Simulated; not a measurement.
# Calculated records

```
Te (P3_121): spin-orbit coupling beyond the local functionals
1.0
     4.45720    0.00000    0.00000
    -2.22860    3.86005    0.00000
     0.00000    0.00000    5.92900
Te
3
Direct
  0.26330 0.00000 0.33333
  0.00000 0.26330 0.66667
  0.73670 0.73670 0.00000
# method: DFT, HSE06 with spin-orbit coupling, plane waves, PAW; PAW set soft_1 (and 1 further level or step)
# program: unnamed code
# settings of one run: cutoff 420 eV, 6×6×2 k-mesh, smearing width 0.02 eV, PAW set soft 1
# cost: 2 runs, 62 s in all on 1 × NVIDIA H100 80GB HBM3 (shared by 6 runs) with 3 threads of AMD EPYC 7R13 (Zen 3), shared host (the runs of this entry)
# notes: The cell and positions come from the Crystallography Open Database and are kept as given unless a step says otherwise.
# HSE06: 0.61 eV
# HSE06+SOC: 0.37 eV
```

[Paths, hosts, dates, memory and timing lines, banners, echoed tables and standing remarks are left out of the program output.]

[Logs are printed without paths, hosts, clocks, repeated set-up lines and the standing remarks that a program may print on its own settings, such as how far it seeks lower states.]

[Runs of the session that timed out or met a known fault of the program may be left out.]

[Cells called generated may have been cut or substituted from an entry of the Crystallography Open Database or the Materials Project.]

[Hosts, paths, dates, database ids (printed as entryN), source tags and the programs' standing remarks are cut or masked in the printed files.]
